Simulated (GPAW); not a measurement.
**Dielectric function and optical constants of SnO2 (Cassiterite)**

Wanted: where SnO2 (Cassiterite) starts to absorb, how strongly, and its refractive index.

Main program and level: GPAW 26.7.0; DFT, PBE, plane-wave PAW (GPAW data sets), scalar-relativistic, RPA, optical limit.

### Step 1. Set-up

It takes space group P4_2/mnm (No. 136, tetragonal). Conventional cell: a = 4.738 Å, b = 4.738 Å, c = 3.187 Å, α = 90.00°, β = 90.00°, γ = 90.00°. Nearest to Sn lie 6 O at 2.05 to 2.06 Å. O has 3 Sn at 2.05 to 2.06 Å nearest. Farther neighbours and most contacts between anions are not listed.

Structure file:

```xyz
6
Lattice="4.7380 0.0000 0.0000 0.0000 4.7380 0.0000 0.0000 0.0000 3.1865" Properties=species:S:1:pos:R:3 pbc="T T T"
Sn    2.3690    2.3690    1.5933
Sn    0.0000    0.0000    0.0000
O     3.8240    0.9140    1.5933
O     3.2830    3.2830    0.0000
O     0.9140    3.8240    1.5933
O     1.4550    1.4550    0.0000
```

### Step 2. Bands for the response

At the fixed density, many empty bands are solved on the mesh of the response, since the spectrum sums over them.

This step: DFT, PBE, plane-wave PAW (GPAW data sets), scalar-relativistic, bands at fixed density (GPAW 26.7.0).

nscf.py

```python
from ase.dft.bandgap import bandgap
from gpaw import GPAW, FermiDirac

calc = GPAW('gs.gpw').fixed_density(kpts={'size': (7, 7, 10), 'gamma': True}, nbands=72, convergence={'bands': 66},
                                    occupations=FermiDirac(0.001), txt='nscf.txt')
print('gap (eV)', bandgap(calc, output=None)[0])
print('direct gap (eV)', bandgap(calc, direct=True, output=None)[0])
print('top band over the Fermi level (eV)', min(calc.get_eigenvalues(kpt=k)[65] for k in range(len(calc.get_ibz_k_points()))) - calc.get_fermi_level())
calc.write('full.gpw', mode='all')
```

Started as:

```bash
$ OMP_NUM_THREADS=1 python nscf.py
```

Numbers of over 12 decimals in the logs are rounded to 6 here.

Output:

```text
Diagonalizing LCAO Hamiltonian
Converting LCAO to pw mode
convergence criteria:
- Maximum integral of absolute [eigenst]ate change: 4e-08 eV^2 / valence electron
maximum number of iterations: 150

SCF iterations
|iter     |      energy | eigst |  dens |
|iter:   1||             | +3.36 |       |
|iter:   2||             | +2.13 |       |
|iter:   3||             | +1.08 |       |
|iter:   4||             | +0.21 |       |
|iter:   5||             | -0.39 |       |
|iter:   6||             | -0.88 |       |
|iter:   7||             | -1.34 |       |
|iter:   8||             | -1.75 |       |
|iter:   9||             | -2.16 |       |
|iter:  10||             | -2.55 |       |
|iter:  11||             | -2.94 |       |
|iter:  12||             | -3.35 |       |
|iter:  13||             | -3.77 |       |
|iter:  14||             | -4.19 |       |
|iter:  15||             | -4.61 |       |
|iter:  16||             | -5.05 |       |
|iter:  17||             | -5.45 |       |
|iter:  18||             | -5.88 |       |
|iter:  19||             | -6.25 |       |
|iter:  20||             | -6.62 |       |
|iter:  21||             | -6.96 |       |
|iter:  22||             | -7.27 |       |
|iter:  23||             | -7.54c|       |
SCF steps: 23
  __  _  _
 | _ |_)|_||  |
 |__||  | ||/\| - 26.7.0

Versions:
  Python: 3.12.14
  ASE:    3.29.0
  Numpy:  2.5.5
  Scipy:  1.18.1
  Libxc:  7.0.0

Input parameters:
  mode=PW(ecut=550.0),
  convergence={'bands': 66},
  gpts=array([27, 27, 18]),
  kpts=MonkhorstPack(size=(7, 7, 10), gamma=True),
  maxiter=150,
  nbands=72,
  occupations=Occupations(name='fermi-dirac', width=0.001, fixmagmom=False),
  parallel={},
  xc=XC(name='PBE')

--- standard output ---
gap (eV) 1.292863
direct gap (eV) 1.292863
top band over the Fermi level (eV) 33.416282
```

The job ended after 9.7 min (1 thread of Arm Neoverse V1, shared host; peak memory 0.48 GiB).

This step gave:

* gap on the k-mesh: 1.293 eV
* direct gap on the mesh: 1.293 eV

### Step 3. Dielectric function, RPA

Transitions between filled and empty bands, summed over the zone, give the optical response, so mesh, band count and broadening shape it.

The induced potential is part of this response.

This step: DFT, PBE, plane-wave PAW (GPAW data sets), scalar-relativistic, RPA, optical limit (GPAW 26.7.0).

df.py

```python
from gpaw.response.df import DielectricFunction

df = DielectricFunction('full.gpw', frequencies={'type': 'nonlinear', 'domega0': 0.03, 'omega2': 8},
                        ecut=70,
                        eta=0.12,
                        nbands=66,
                        txt='df.txt')
for direction in ['x', 'z']:
    df.get_dielectric_function(xc='RPA', direction=direction, filename=f'df_{direction}.csv')
```

Started as:

```bash
$ OMP_NUM_THREADS=1 python df.py
```

Output:

```text
Using integrator: PointIntegrator
NonLinearFrequencyDescriptor(from 0.000 to 57.539 eV, 483 points)
Nonperiodic BCs:  [False False False]
Using integrator: PointIntegrator
NonLinearFrequencyDescriptor(from 0.000 to 57.539 eV, 483 points)
Nonperiodic BCs:  [False False False]

Calculating chi0 body with:
    Ground state adapter containing:
    Number of spins: 1
    Number of kpoints: 490
    Number of irreducible kpoints: 96
    Number of completely occupied states: 26
    Number of partially occupied states: 26

    Linear response parametrization:
    q_c: [0.0, 0.0, 0.0]
    Number of frequency points: 483
    Planewave cutoff: 70.0
    Number of bands: 66
    Number of planewaves: 97
    Broadening (eta): 0.12

Integrating chi0 body.

Symmetries of q_c:
    Direct symmetries (Uq -> q): 8
    Indirect symmetries (TUq -> q): 0
In total 8 allowed symmetries.

96 groups of equivalent kpoints. 80.408163% reduction.

Integral kind: spectral function

Calculating chi0 optical extensions with:
    Ground state adapter containing:
    Number of spins: 1
    Number of kpoints: 490
    Number of irreducible kpoints: 96
    Number of completely occupied states: 26
    Number of partially occupied states: 26

    Linear response parametrization:
    Number of frequency points: 483
    Planewave cutoff: 70.0
    Number of bands: 66
    Number of planewaves: 97
    Broadening (eta): 0.12
Integrating chi0 head and wings.

Symmetries of q_c:
    Direct symmetries (Uq -> q): 8
    Indirect symmetries (TUq -> q): 0
In total 8 allowed symmetries.

96 groups of equivalent kpoints. 80.408163% reduction.

Integral kind: spectral function wings
```

Run time: 67 s. Hardware: 1 thread; peak memory 0.49 GiB.

Numbers from this step:

* electronic dielectric constant ε∞, mean over x, y and z (by symmetry where fewer were run): 4.228

Some rows of df_x.csv (energy; Re and Im without local fields; Re and Im with them):

```text
0.000000, 4.248509, 0.000000, 4.132061, 0.000000
0.429336, 4.266039, 0.010034, 4.149525, 0.009998
0.878195, 4.326407, 0.023304, 4.209708, 0.023248
1.347938, 4.458334, 0.048702, 4.341439, 0.048677
1.840057, 4.791643, 0.190966, 4.675207, 0.190857
2.356191, 4.865937, 0.382143, 4.747685, 0.380773
2.898142, 4.869412, 0.875608, 4.756864, 0.880971
3.467895, 4.290997, 1.051008, 4.135574, 1.074222
4.067647, 4.442134, 1.216705, 4.305044, 1.246534
4.699832, 4.575192, 1.157818, 4.415135, 1.171176
5.367152, 4.781582, 1.281504, 4.562472, 1.304805
6.072622, 4.840114, 2.656671, 4.608548, 2.633401
6.819608, 4.076170, 4.087564, 3.841074, 3.895182
7.611886, 2.626821, 2.508326, 2.423118, 2.516778
8.453705, 3.013108, 2.574465, 2.803434, 2.482571
9.349861, 3.187076, 3.224611, 2.884700, 2.964792
10.305790, 1.243291, 3.305712, 1.318850, 3.214419
11.327680, 1.508816, 2.399788, 1.244391, 2.289557
12.422601, 1.735449, 2.338097, 1.404461, 2.141934
13.598673, 1.790672, 3.295677, 1.737492, 2.708358
```

The Im ε has structure finer than the step of the table below, so its rows give means over 0.5 eV, whole bins alone (the curve runs from 0 to 14.0 eV). Peaks (eV: height): E ∥ x 3.06: 1.52, 6.93: 4.03, 9.82: 4.55; E ∥ z 6.71: 3.92, 8.83: 8.16, 9.82: 5.26.

Sum at mesh points, not converged in k; values under the direct gap are tails of Lorentzian lines. The Im ε by photon energy; means over each step:

```tsv
photon energy (eV)	E ∥ x	E ∥ z
0.5	0.0120	0.00805
1.0	0.0287	0.0172
1.5	0.0713	0.0290
2.0	0.399	0.0481
2.5	0.732	0.0964
3.0	1.13	0.419
3.5	1.06	0.888
4.0	1.35	1.41
4.5	1.25	1.68
5.0	1.49	1.86
5.5	1.59	2.36
6.0	2.48	2.34
6.5	3.17	3.34
7.0	3.79	3.15
7.5	2.90	4.03
8.0	2.43	5.75
8.5	2.49	6.84
9.0	3.14	6.97
9.5	3.53	4.29
10.0	3.94	4.84
10.5	3.06	3.75
11.0	2.79	2.69
11.5	2.48	2.48
12.0	2.23	1.68
12.5	2.12	1.86
13.0	2.38	2.17
13.5	2.71	2.52
```

The reflectivity at normal incidence has structure finer than the step of the table below, so its rows give means over 0.5 eV, whole bins alone (the curve runs from 0 to 14.0 eV). Peaks (eV: height): E ∥ x 2.55: 15.0, 2.98: 15.0, 6.93: 20.2, 9.02: 17.4, 9.82: 23.0, 11.03: 18.0, 11.71: 15.6; E ∥ z 9.09: 37.6, 10.59: 33.3.

Sum at mesh points, not converged in k. The reflectivity at normal incidence by photon energy; means over each step:

```tsv
photon energy (eV)	E ∥ x (%)	E ∥ z (%)
0.5	11.7	12.7
1.0	12.0	12.9
1.5	12.6	13.2
2.0	13.5	13.7
2.5	14.2	14.6
3.0	13.8	16.2
3.5	13.0	16.3
4.0	13.7	16.9
4.5	13.1	17.3
5.0	13.9	17.5
5.5	15.3	18.2
6.0	17.1	17.9
6.5	18.6	20.8
7.0	19.3	19.1
7.5	15.1	22.8
8.0	13.3	26.4
8.5	13.7	29.4
9.0	16.6	35.9
9.5	18.1	25.9
10.0	21.4	30.3
10.5	17.6	31.3
11.0	16.6	24.5
11.5	14.0	22.8
12.0	13.0	16.9
12.5	11.4	10.9
13.0	12.6	12.8
13.5	14.6	14.5
```

The Im ε, E ∥ x has structure finer than the step of the table below, so its rows give means over 0.5 eV, whole bins alone (the curve runs from 0 to 14.0 eV). Peaks (eV: height): without local fields 6.93: 4.25, 9.82: 4.94; with local fields 3.06: 1.52, 6.93: 4.03, 9.82: 4.55.

Sum at mesh points, not converged in k; values under the direct gap are tails of Lorentzian lines. The Im ε, E ∥ x by photon energy; means over each step:

```tsv
photon energy (eV)	without local fields	with local fields
0.5	0.0120	0.0120
1.0	0.0288	0.0287
1.5	0.0713	0.0713
2.0	0.397	0.399
2.5	0.729	0.732
3.0	1.11	1.13
3.5	1.04	1.06
4.0	1.33	1.35
4.5	1.22	1.25
5.0	1.45	1.49
5.5	1.57	1.59
6.0	2.50	2.48
6.5	3.29	3.17
7.0	4.00	3.79
7.5	2.92	2.90
8.0	2.53	2.43
8.5	2.61	2.49
9.0	3.28	3.14
9.5	3.85	3.53
10.0	4.23	3.94
10.5	3.14	3.06
11.0	2.79	2.79
11.5	2.62	2.48
12.0	2.37	2.23
12.5	2.36	2.12
13.0	2.86	2.38
13.5	3.31	2.71
```

The loss function −Im 1/ε at q → 0 has structure finer than the step of the table below, so its rows give means over 0.5 eV, whole bins alone (the curve runs from 0 to 14.0 eV). Peaks (eV: height): E ∥ x 7.50: 0.221, 11.18: 0.356, 12.02: 0.378; E ∥ z 12.02: 0.658.

Sum at mesh points, not converged in k; values under the direct gap are tails of Lorentzian lines. The loss function −Im 1/ε at q → 0 by energy loss; means over each step:

```tsv
energy loss (eV)	E ∥ x	E ∥ z
0.5	6.9e-4	4.1e-4
1.0	0.00159	8.5e-4
1.5	0.00361	0.00138
2.0	0.0186	0.00213
2.5	0.0315	0.00381
3.0	0.0526	0.0135
3.5	0.0547	0.0297
4.0	0.0647	0.0450
4.5	0.0647	0.0526
5.0	0.0704	0.0569
5.5	0.0623	0.0698
6.0	0.0876	0.0715
6.5	0.103	0.0803
7.0	0.154	0.0946
7.5	0.205	0.0794
8.0	0.175	0.0989
8.5	0.165	0.112
9.0	0.160	0.144
9.5	0.162	0.225
10.0	0.225	0.206
10.5	0.280	0.261
11.0	0.312	0.368
11.5	0.315	0.403
12.0	0.352	0.570
12.5	0.314	0.415
13.0	0.272	0.369
13.5	0.263	0.319
```

From ε follow the optical constants at some laser and lamp lines:

```tsv
wavelength (nm)	n x	k x	R (%) x	1/α x	n z	k z	R (%) z	1/α z
1550	2.05	0.005	11.8	25 µm	2.11	0.003	12.8	39 µm
1064	2.07	0.009	12.1	9.7 µm	2.12	0.005	13.0	18 µm
800	2.11	0.017	12.7	3.7 µm	2.14	0.007	13.2	9.0 µm
633	2.19	0.089	14.0	565 nm	2.17	0.010	13.7	4.8 µm
450	2.12	0.222	13.3	161 nm	2.29	0.033	15.3	1.1 µm
365	2.07	0.286	12.9	102 nm	2.27	0.236	15.5	123 nm
248	2.09	0.395	13.8	50 nm	2.33	0.370	17.0	53 nm
```

Below the direct gap, k and the depth come from the tails of the Lorentzian lines, not from transitions.

Rows near the edge hang on the gap, which this functional as a rule makes too small, and phonon-assisted absorption is left out.

### Step 4. Summary of results

```yaml
electronic_dielectric_constant_eps_infinity_mean_over_x_y_and_z_by_symmetry_where_fewer_were_run_rpa: 4.23
```

In words: At this level (PBE, RPA) SnO2 has a mean ε∞ = 4.23 and n = 2.05 at 1550 nm (E ∥ x). On the mesh the gap is 1.29 eV and the least direct gap 1.29 eV. Local fields change the static value along x from 4.25 to 4.13 (-3 %). The static values by axis are 4.13 (x), 4.42 (z). Excitons and phonon-assisted transitions are missing; PBE gaps are as a rule too small, which pulls the onset down and ε∞ up. Spin-orbit coupling is left out although heavy atoms are present. In this version of GPAW the matrix elements of the optical limit are incomplete, which can lower ε − 1 by up to a tenth where first-row anions or d states rule, and shift it by more in d metals. The sum runs over mesh points 0.20 Å⁻¹ apart with no interpolation, so peaks are partly noise of the mesh; over so small a direct gap single mesh points weigh heavily, so ε∞, n and their changes from run to run can be far off.

[Machine, clock and banner lines and Python warnings are left out of the logs.]

[Logs are printed without paths, hosts, clocks, repeated set-up lines and the standing remarks that a program may print on its own settings, such as how far it seeks lower states.]

[Hosts, paths, dates, database ids (printed as entryN), source tags and the programs' standing remarks are cut or masked in the printed files.]
